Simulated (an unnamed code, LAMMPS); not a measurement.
**Amorphous Hg32S32 (64 atoms), the frame at 64 fs of a trajectory (instantaneous temperature 941 K)**

The starting structure: 64 atoms (32 Hg, 32 S) placed at random at 7.5 g/cm³, melted at 2500 K for 10 ps at fixed volume with the Stillinger-Weber II-VI potential (Zhou et al., Phys. Rev. B 88, 085309 (2013)). Quenched from 2500 K to 500 K at 20 K/ps and fixed volume, held 5 ps.

Geometry: the frame at 64 fs of a trajectory (instantaneous temperature 941 K). Computed with the unnamed code: Kohn-Sham DFT, PBE, PAW (set soft_2, large core), plane waves; cutoff 420 eV, Γ point, gaussian smearing of 0.025 eV; density 7.50 g/cm³.

Cell vectors (Å):

```
11.813 0.000 0.000
0.000 11.813 0.000
0.000 0.000 11.813
```

Positions (Å):

```
1 Hg 10.285 0.900 3.883
2 Hg 11.444 0.765 7.671
3 Hg 4.903 1.346 9.921
4 Hg 8.566 5.056 3.690
5 Hg 10.598 4.017 6.274
6 Hg 0.828 9.584 9.121
7 Hg 11.239 4.069 0.953
8 Hg 6.609 6.097 0.327
9 Hg 5.754 8.961 9.806
10 Hg 2.747 6.682 0.079
11 Hg 0.878 6.562 3.673
12 Hg 5.293 4.792 8.827
13 Hg 10.700 9.069 4.726
14 Hg 1.743 0.119 4.416
15 Hg 7.535 8.955 3.053
16 Hg 10.533 8.274 0.722
17 Hg 0.531 0.029 1.059
18 Hg 8.408 3.364 9.975
19 Hg 1.636 3.039 9.841
20 Hg 2.628 4.953 6.542
21 Hg 11.780 6.570 10.028
22 Hg 2.695 7.997 5.212
23 Hg 5.896 7.037 5.665
24 Hg 3.996 10.785 7.409
25 Hg 9.118 7.048 7.564
26 Hg 3.734 2.346 0.785
27 Hg 4.409 4.963 3.222
28 Hg 5.061 2.226 5.391
29 Hg 8.680 10.784 10.312
30 Hg 7.692 1.546 1.479
31 Hg 5.511 0.048 2.670
32 Hg 8.244 11.143 6.926
33 S 6.049 11.042 8.819
34 S 4.551 6.927 1.885
35 S 11.659 2.053 5.580
36 S 11.704 1.941 11.571
37 S 4.732 10.188 0.302
38 S 3.496 4.307 11.095
39 S 9.307 2.815 2.536
40 S 7.678 10.850 1.271
41 S 8.559 4.354 7.449
42 S 7.881 8.477 5.699
43 S 3.048 11.530 0.277
44 S 4.555 2.835 7.912
45 S 6.237 4.582 4.755
46 S 9.795 5.272 11.074
47 S 6.613 6.536 9.626
48 S 2.640 8.582 10.101
49 S 0.744 4.876 8.369
50 S 0.376 6.348 1.329
51 S 10.801 10.452 2.446
52 S 10.697 10.015 7.094
53 S 4.557 9.043 3.437
54 S 6.334 2.746 11.626
55 S 2.016 10.315 6.310
56 S 9.682 1.132 9.393
57 S 1.801 0.502 8.937
58 S 9.983 8.722 10.149
59 S 6.102 11.790 5.417
60 S 8.420 7.056 1.975
61 S 2.241 4.296 4.206
62 S 3.674 1.637 3.178
63 S 3.990 6.901 7.168
64 S 10.572 6.393 4.905
```

**Question.** What force acts on each atom?

Columns: atom, fx, fy, fz (forces in eV/Å).

```
1 0.048 -0.305 -0.435
2 0.275 -0.205 0.196
3 0.257 -0.236 0.073
4 -0.027 0.166 0.134
5 0.006 0.719 0.505
6 -1.291 0.682 -0.638
7 0.008 -0.537 -0.072
8 0.136 0.260 0.188
9 -0.454 -1.810 0.607
10 -0.204 0.221 -0.223
11 0.950 0.042 0.518
12 0.114 0.566 0.038
13 0.218 0.036 -0.044
14 0.419 0.197 -0.338
15 -0.878 0.838 0.674
16 -0.362 -0.183 0.328
17 0.381 -0.180 0.340
18 0.477 0.066 -0.202
19 -0.193 -0.626 -0.155
20 -0.557 -0.330 0.099
21 0.031 -0.280 -0.404
22 -0.241 0.305 -0.494
23 0.216 0.194 0.044
24 1.046 0.455 0.196
25 -0.283 -0.494 -0.128
26 -0.506 0.126 -0.034
27 -0.390 -0.204 0.126
28 0.587 0.218 0.420
29 0.138 0.820 0.285
30 -0.379 -0.676 -0.775
31 -0.002 -1.305 0.198
32 -0.214 0.028 -0.271
33 -0.095 0.945 -0.726
34 0.182 1.291 -0.704
35 0.980 -0.761 -0.680
36 0.252 0.452 0.215
37 -1.292 0.966 0.526
38 -0.348 0.186 0.173
39 1.056 0.858 0.926
40 -0.217 0.225 0.017
41 -0.620 1.043 0.473
42 0.002 0.200 0.246
43 1.186 -0.665 -0.727
44 -0.759 -0.785 -0.813
45 0.807 -0.347 0.267
46 -0.764 -0.086 -0.121
47 0.469 1.256 0.720
48 1.027 -1.085 0.684
49 0.093 -0.263 -0.765
50 0.450 0.391 -0.533
51 0.019 -0.211 0.618
52 -0.522 -0.015 0.073
53 0.551 -0.470 -0.636
54 0.333 0.248 -0.600
55 -0.649 -0.187 -0.437
56 -1.229 -0.269 0.176
57 0.159 0.089 0.178
58 0.216 -0.138 -0.229
59 0.545 -0.152 0.017
60 0.201 -1.087 -0.817
61 -0.422 -0.376 -0.033
62 -0.192 -0.098 0.607
63 0.047 0.426 0.581
64 -0.794 -0.145 0.565
```

The quench rate of 20 K/ps is many orders above laboratory rates, so the cell is likely richer in defects and strain than a real sample. The network of bonds at the start is that of the classical potential that made the cell. Only the Γ point is sampled, in a cell whose shortest periodic width is 12 Å.

The r.m.s. force component is 0.539 eV/Å; the longest force, 1.96 eV/Å, acts on Hg9. The energy lies 68.9 meV/atom below that of the first step of this run.

Cost of the run (unnamed code, dynamics of 126 steps, PBE, HgS, 64 atoms, k-mesh 1×1×1, cutoff 420 eV): 18 min of wall time on 4 threads of Arm Neoverse V2, shared host.

[Logs are printed without paths, hosts, clocks, repeated set-up lines and the standing remarks that a program may print on its own settings, such as how far it seeks lower states.]

[Hosts, paths, dates, database ids (printed as entryN), source tags and the programs' standing remarks are cut or masked in the printed files.]
